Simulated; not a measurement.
# Phonons of LuSe (Fm-3m) against volume

Wanted: mode Grüneisen parameters of LuSe (Fm-3m).

Calculated with an electronic-structure code; DFT PBEsol, scalar-relativistic, plane waves, PAW; PAW set soft_1.

Most raw output is cut from this account.

**1. Set-up**

The structure is cubic, space group Fm-3m (No. 225). Conventional cell: a = 5.551 Å, b = 5.551 Å, c = 5.551 Å, α = 90.00°, β = 90.00°, γ = 90.00°. Lu has 6 Se at 2.78 Å nearest. Se has 6 Lu at 2.78 Å nearest. Farther neighbours and most contacts between anions are not listed.

**2. The dispersion**

The cell comes from relaxations at this level that are not shown. Stability and thermal properties need the whole zone. Linear response on a 4×4×4 q mesh gives force constants as far as a supercell of that size would.

File input.yaml:

```yaml
crystal:
  lattice:
    - [0.0, 2.7754349891, 2.7754349891]
    - [2.7754349891, 0.0, 2.7754349891]
    - [2.7754349891, 2.7754349891, 0.0]
  atoms:
    - { symbol: Lu, position: [0.0, 0.0, 0.0] }
    - { symbol: Se, position: [0.5, 0.5, 0.5] }
kpoints:
  mp_grid: { grid: [16, 16, 16] }
hamiltonian:
  xc: pbesol
  pseudopotentials: { kind: paw, paw: { folder: soft_1 }, xc_functional: pbe }
scf:
  occupations: { method: methfessel_paxton, width: 0.2 }
output:
  eigenvalues: true
phonons:
  method: dfpt
  qmesh: [4, 4, 4]
  temperatures: { t_max: 1000, t_step: 50 }
  qpath:
    path:
      - [[0.0, 0.0, 0.0], [0.5, 0.0, 0.5], [0.625, 0.25, 0.625]]
      - [[0.375, 0.375, 0.75], [0.0, 0.0, 0.0], [0.5, 0.5, 0.5], [0.5, 0.25, 0.75], [0.5, 0.0, 0.5]]
    npoints: 10
```

Command:

```console
$ dft run input.yaml --threads 4 --pin off --max-ram 10240MiB --backend cpu --events-out ev --progress --plain --runs-dir out
```

It took 19 min on 4 threads of Intel Xeon 6975P-C (Granite Rapids), shared host; peak memory 7.1 GiB; 75 min of CPU time.

Numbers from this step:

```yaml
volume_per_atom: 21.38 Å³
gap_on_the_k_mesh: 0 eV
sum_rule_residual_before_enforcement: 4.78e-5 eV/Å²
lowest_frequency_on_the_path: 0 cm⁻¹
point_group: m-3m
highest_frequency_on_the_path_or_at_a_solved_wavevector: 196.8 cm⁻¹
mean_frequency: 124.3 cm⁻¹
debye_temperature_second_moment: 260 K
logarithmic_mean_frequency: 104.5 cm⁻¹
highest_optical_mode_at_the_zone_centre_no_lo_to_term: 191.7 cm⁻¹
lowest_optical_zone_centre_mode: 191.7 cm⁻¹
lowest_mode_on_the_q_mesh_acoustic_modes_at_gamma_apart: 28.16 cm⁻¹
zero_point_energy_per_atom: 23.11 meV
heat_capacity_at_300_k: 24.04 J/(mol atoms K)
vibrational_entropy_at_300_k: 42.63 J/(mol atoms K)
edges_of_the_widest_gap_between_branches_on_path_and_mesh: 94.8, 175.2 cm⁻¹
```

Frequencies (cm⁻¹) solved at each irreducible wavevector; negative means imaginary. Frequencies by wavevector, by row:

```csv
q in reciprocal lattice units,star,mode 1,mode 2,mode 3,mode 4,mode 5,mode 6
0 0 0,1,0,0,0,191.7,191.7,191.7
0 0 0.25,8,64.5,64.5,76,187.2,187.2,187.7
0 0 -0.5,4,43.9,94.8,94.8,175.2,175.2,188.1
0 0.25 0.25,6,37,37,86.6,181.7,190.1,190.1
0 0.25 -0.5,24,40.6,71.5,71.8,186.8,187,191.1
0 0.25 -0.25,12,44.3,74.5,90.6,177.4,184.7,187.7
0 -0.5 -0.5,3,28.2,44.1,44.1,192.2,192.2,196.8
0.25 -0.5 -0.25,6,42.6,42.6,76.1,178.5,191.7,191.7
```

Symmetry leaves 8 wavevectors to solve. The lowest mode among them, the acoustic zeros apart, lies at q = (0, -0.5, -0.5) and is real, 28.2 cm⁻¹.

**3. Relaxing at another volume, volume ratio 0.97**

The volume is scaled by 0.97 and held; symmetry leaves nothing to relax, so this is a single point. The modes can then be followed against volume.

input.yaml, the sections that differ from step 2:

```yaml
crystal:
  lattice:
    - [0.0, 2.7473983754, 2.7473983754]
    - [2.7473983754, 0.0, 2.7473983754]
    - [2.7473983754, 2.7473983754, 0.0]
  atoms:
    - { symbol: Lu, position: [0.0, 0.0, 0.0] }
    - { symbol: Se, position: [0.5, 0.5, 0.5] }
output:
  forces: true
  stress: true
  eigenvalues: true
# kpoints, hamiltonian, scf: as in step 2
# phonons: removed
```

The job ended after 2.4 s (4 threads; peak memory 0.51 GiB; 8 s of CPU time).

This step gave:

| Property | Result |
| --- | --- |
| pressure | 3.041 GPa |
| volume per atom | 20.74 Å³ |

The run ends at a pressure of 3.04 GPa.

**4. Phonons at the other volume, volume ratio 0.97**

The phonons are repeated at this volume on the same k and q meshes.

Edit input.yaml of step 3 so:

```diff
@@ -16,4 +16,11 @@
 output:
-  forces: true
-  stress: true
   eigenvalues: true
+phonons:
+  method: dfpt
+  qmesh: [4, 4, 4]
+  temperatures: { t_max: 1000, t_step: 50 }
+  qpath:
+    path:
+      - [[0.0, 0.0, 0.0], [0.5, 0.0, 0.5], [0.625, 0.25, 0.625]]
+      - [[0.375, 0.375, 0.75], [0.0, 0.0, 0.0], [0.5, 0.5, 0.5], [0.5, 0.25, 0.75], [0.5, 0.0, 0.5]]
+    npoints: 10
```

Elapsed: 19 min, on 4 threads; peak memory 6.8 GiB; 72 min of CPU time.

This step gave:

- sum-rule residual before enforcement: 5.08e-5 eV/Å²
- highest frequency on the path or at a solved wavevector: 209.4 cm⁻¹
- mean frequency: 131.8 cm⁻¹
- Debye temperature (second moment): 275 K
- logarithmic mean frequency: 110.9 cm⁻¹
- highest optical mode at the zone centre (no LO-TO term): 203.1 cm⁻¹
- lowest optical zone-centre mode: 203.1 cm⁻¹
- lowest mode on the q mesh (acoustic modes at Γ apart): 28.76 cm⁻¹
- zero-point energy per atom: 24.51 meV
- heat capacity at 300 K: 23.93 J/(mol atoms K)
- vibrational entropy at 300 K: 41.20 J/(mol atoms K)
- edges of the widest gap between branches, on path and mesh: 101, 184.4 cm⁻¹

Frequencies (cm⁻¹) solved at each irreducible wavevector; negative means imaginary. Frequencies by wavevector, by row:

```csv
q in reciprocal lattice units,star,mode 1,mode 2,mode 3,mode 4,mode 5,mode 6
0 0 0,1,0,0,0,203.1,203.1,203.1
0 0 0.25,8,68.8,68.8,80.4,197.7,197.7,198.5
0 0 -0.5,4,55.2,101,101,184.4,184.4,197.4
0 0.25 0.25,6,37.4,37.4,94,191.2,202,202
0 0.25 -0.5,24,45.8,75.7,76,197.7,198.1,202.1
0 0.25 -0.25,12,44.7,82.4,97,186.6,193.9,200
0 -0.5 -0.5,3,28.8,44.9,44.9,204.2,204.2,209.4
0.25 -0.5 -0.25,6,43.2,43.2,83.5,187.8,204.2,204.2
```

The highest optical mode at the zone centre (no LO-TO term) is 203.1 cm⁻¹, +11.4 cm⁻¹ against the base run.

**5. Relaxing at another volume, volume ratio 1.03**

The volume is scaled by 1.03 and held; symmetry leaves nothing to relax, so this is a single point. The modes can then be followed against volume.

input.yaml, the sections that differ from step 4:

```yaml
crystal:
  lattice:
    - [0.0, 2.8029163307, 2.8029163307]
    - [2.8029163307, 0.0, 2.8029163307]
    - [2.8029163307, 2.8029163307, 0.0]
  atoms:
    - { symbol: Lu, position: [0.0, 0.0, 0.0] }
    - { symbol: Se, position: [0.5, 0.5, 0.5] }
output:
  forces: true
  stress: true
  eigenvalues: true
  write_density: true
  write_potential: true
  elf: true
  volumetric_format: npy
# kpoints, hamiltonian, scf: as in step 4
# phonons: removed
```

Elapsed: 2.9 s, on 4 threads; peak memory 0.51 GiB.

This step gave:

* pressure: -2.585 GPa
* volume per atom: 22.02 Å³

The run ends at a pressure of -2.58 GPa.

**6. Phonons at the other volume, volume ratio 1.03**

input.yaml, the sections that differ from step 5:

```yaml
output:
  eigenvalues: true
phonons:
  method: dfpt
  qmesh: [4, 4, 4]
  temperatures: { t_max: 1000, t_step: 50 }
  qpath:
    path:
      - [[0.0, 0.0, 0.0], [0.5, 0.0, 0.5], [0.625, 0.25, 0.625]]
      - [[0.375, 0.375, 0.75], [0.0, 0.0, 0.0], [0.5, 0.5, 0.5], [0.5, 0.25, 0.75], [0.5, 0.0, 0.5]]
    npoints: 10
# crystal, kpoints, hamiltonian, scf: as in step 5
```

It took 20 min on 4 threads; peak memory 7.2 GiB.

This step gave:

* sum-rule residual before enforcement: 3.95e-5 eV/Å²
* highest frequency on the path or at a solved wavevector: 184.6 cm⁻¹
* mean frequency: 117 cm⁻¹
* Debye temperature (second moment): 245 K
* logarithmic mean frequency: 98.1 cm⁻¹
* highest optical mode at the zone centre (no LO-TO term): 180.8 cm⁻¹
* lowest optical zone-centre mode: 180.8 cm⁻¹
* lowest mode on the q mesh (acoustic modes at Γ apart): 27.39 cm⁻¹
* zero-point energy per atom: 21.76 meV
* heat capacity at 300 K: 24.14 J/(mol atoms K)
* vibrational entropy at 300 K: 44.15 J/(mol atoms K)
* edges of the widest gap between branches, on path and mesh: 88.9, 166.5 cm⁻¹

Frequencies (cm⁻¹) solved at each irreducible wavevector; negative means imaginary. Frequencies by wavevector, by row:

```csv
q in reciprocal lattice units,star,mode 1,mode 2,mode 3,mode 4,mode 5,mode 6
0 0 0,1,0,0,0,180.8,180.8,180.8
0 0 0.25,8,60.4,60.4,71.6,177.2,177.2,177.4
0 0 -0.5,4,31,88.9,88.9,166.5,166.5,179.3
0 0.25 0.25,6,36.5,36.5,79.5,172.6,178.7,178.7
0 0.25 -0.5,24,35.1,67.2,68,176.4,176.4,180.6
0 0.25 -0.25,12,43.7,66.9,84.4,168.6,175.8,175.8
0 -0.5 -0.5,3,27.4,43.3,43.3,180.6,180.6,184.6
0.25 -0.5 -0.25,6,41.8,41.8,69,169.6,179.6,179.6
```

The highest optical mode at the zone centre (no LO-TO term) is 180.8 cm⁻¹, -10.9 cm⁻¹ against the base run.

**7. Grüneisen parameters**

The Grüneisen parameter of a mode is minus the logarithmic change of its frequency with volume, −d ln ω / d ln V; weighted by heat capacity it gives the expansion.

Numbers from this step:

- bulk modulus: 93.7 GPa

The phonon branches at the labelled points (cm⁻¹):

```csv
point,branch 1,branch 2,branch 3,branch 4,branch 5,branch 6
Γ,0,0,0,192,192,192
halfway,37,37,87,182,190,190
X,28,44,44,192,192,197
halfway,22,53,54,191,191,196
U,15,67,69,187,188,193
jump to K,15,67,69,187,188,193
halfway,45,82,82,181,184,189
Γ,0,0,0,192,192,192
halfway,64,64,76,187,187,188
L,44,95,95,175,175,188
halfway,45,66,88,180,186,190
W,43,43,76,178,192,192
halfway,20,56,61,187,192,195
X,28,44,44,192,192,197
```

The same for volume x 0.97:

```csv
point,branch 1,branch 2,branch 3,branch 4,branch 5,branch 6
Γ,0,0,0,203,203,203
X,29,45,45,204,204,209
U,14,72,73,198,199,206
K,14,72,73,198,199,206
Γ,0,0,0,203,203,203
L,55,101,101,184,184,197
W,43,43,83,188,204,204
X,29,45,45,204,204,209
```

The same for volume x 1.03:

```csv
point,branch 1,branch 2,branch 3,branch 4,branch 5,branch 6
Γ,0,0,0,181,181,181
X,27,43,43,181,181,185
U,16,63,65,177,178,181
K,16,63,65,177,178,181
Γ,0,0,0,181,181,181
L,31,89,89,166,166,179
W,42,42,69,170,180,180
X,27,43,43,181,181,185
```

Mode Grueneisen parameter -dln(w)/dln(V), modes matched by rank; at Γ the acoustic branches take the value of a neighbouring point of the path. The mode Grüneisen parameters at the labelled points ():

```csv
point,branch 1,branch 2,branch 3,branch 4,branch 5,branch 6
Γ,0.34,0.34,2.37,1.94,1.94,1.94
halfway,0.41,0.41,2.79,1.71,2.04,2.04
X,0.83,0.60,0.60,2.05,2.05,2.10
halfway,0.39,1.23,1.35,2.02,2.01,2.11
U,-1.55,2.31,1.86,1.90,1.91,2.12
jump to K,-1.55,2.31,1.86,1.90,1.91,2.12
halfway,0.48,2.43,2.62,1.71,1.71,2.08
Γ,0.31,2.82,1.74,1.94,1.94,1.94
halfway,2.17,2.17,1.93,1.82,1.82,1.87
L,9.61,2.13,2.13,1.70,1.70,1.60
halfway,4.35,1.98,2.43,1.70,1.96,1.85
W,0.63,0.63,3.16,1.70,2.14,2.14
halfway,0.00,0.75,2.37,1.89,2.09,2.11
X,0.83,0.60,0.60,2.05,2.05,2.10
```

(dS/dlnV)/C_V. Table of thermodynamic Grueneisen parameter by temperature:

```csv
temperature (K),thermodynamic Grueneisen parameter
50,2.13
100,2.07
150,2.06
200,2.05
250,2.05
300,2.04
350,2.04
400,2.04
450,2.04
500,2.04
550,2.04
600,2.04
650,2.04
700,2.04
750,2.04
800,2.04
850,2.04
900,2.04
950,2.04
1000,2.04
```

Gamma C_V/(B V) at the static volume. The volume expansion by temperature:

```csv
temperature (K),volume expansion (1e-6/K)
50,19.8
100,32.1
150,37.0
200,39.1
250,40.1
300,40.7
350,41.1
400,41.4
450,41.5
500,41.7
550,41.8
600,41.8
650,41.9
700,41.9
750,41.9
800,42.0
850,42.0
900,42.0
950,42.0
1000,42.1
```

**8. Results**

```
bulk modulus                               : 93.7 GPa
thermodynamic Grüneisen parameter at 300 K : 2.045
volume expansion at 300 K, estimated       : 40.74 × 10⁻⁶ K⁻¹
```

By this estimate the volume grows by 40.7 × 10⁻⁶ per kelvin at 300 K. The highest optical mode at Γ goes from 203 to 181 cm⁻¹ as the cell grows, a Grüneisen parameter of 1.94. Mode parameters on the path run from -1.6 to 9.6, with a median of 1.9. Modes with negative values stiffen as the cell grows and pull against the expansion. Branches are matched by rank, so values near crossings are rough. The expansion is the Grüneisen estimate at the static volume, with the static bulk modulus. With no gap, or one that is small against the smearing, the frequencies hang on the k mesh and the smearing, most of all near Kohn anomalies. The phonon runs are without spin polarisation, although the cell has an odd electron count. Spin-orbit coupling is left out, which can matter for the heavy elements here. The PAW files were made for PBE and serve the other functionals too.

[Logs are printed without paths, hosts, clocks, repeated set-up lines and the standing remarks that a program may print on its own settings, such as how far it seeks lower states.]

[Hosts, paths, dates, database ids (printed as entryN), source tags and the programs' standing remarks are cut or masked in the printed files.]
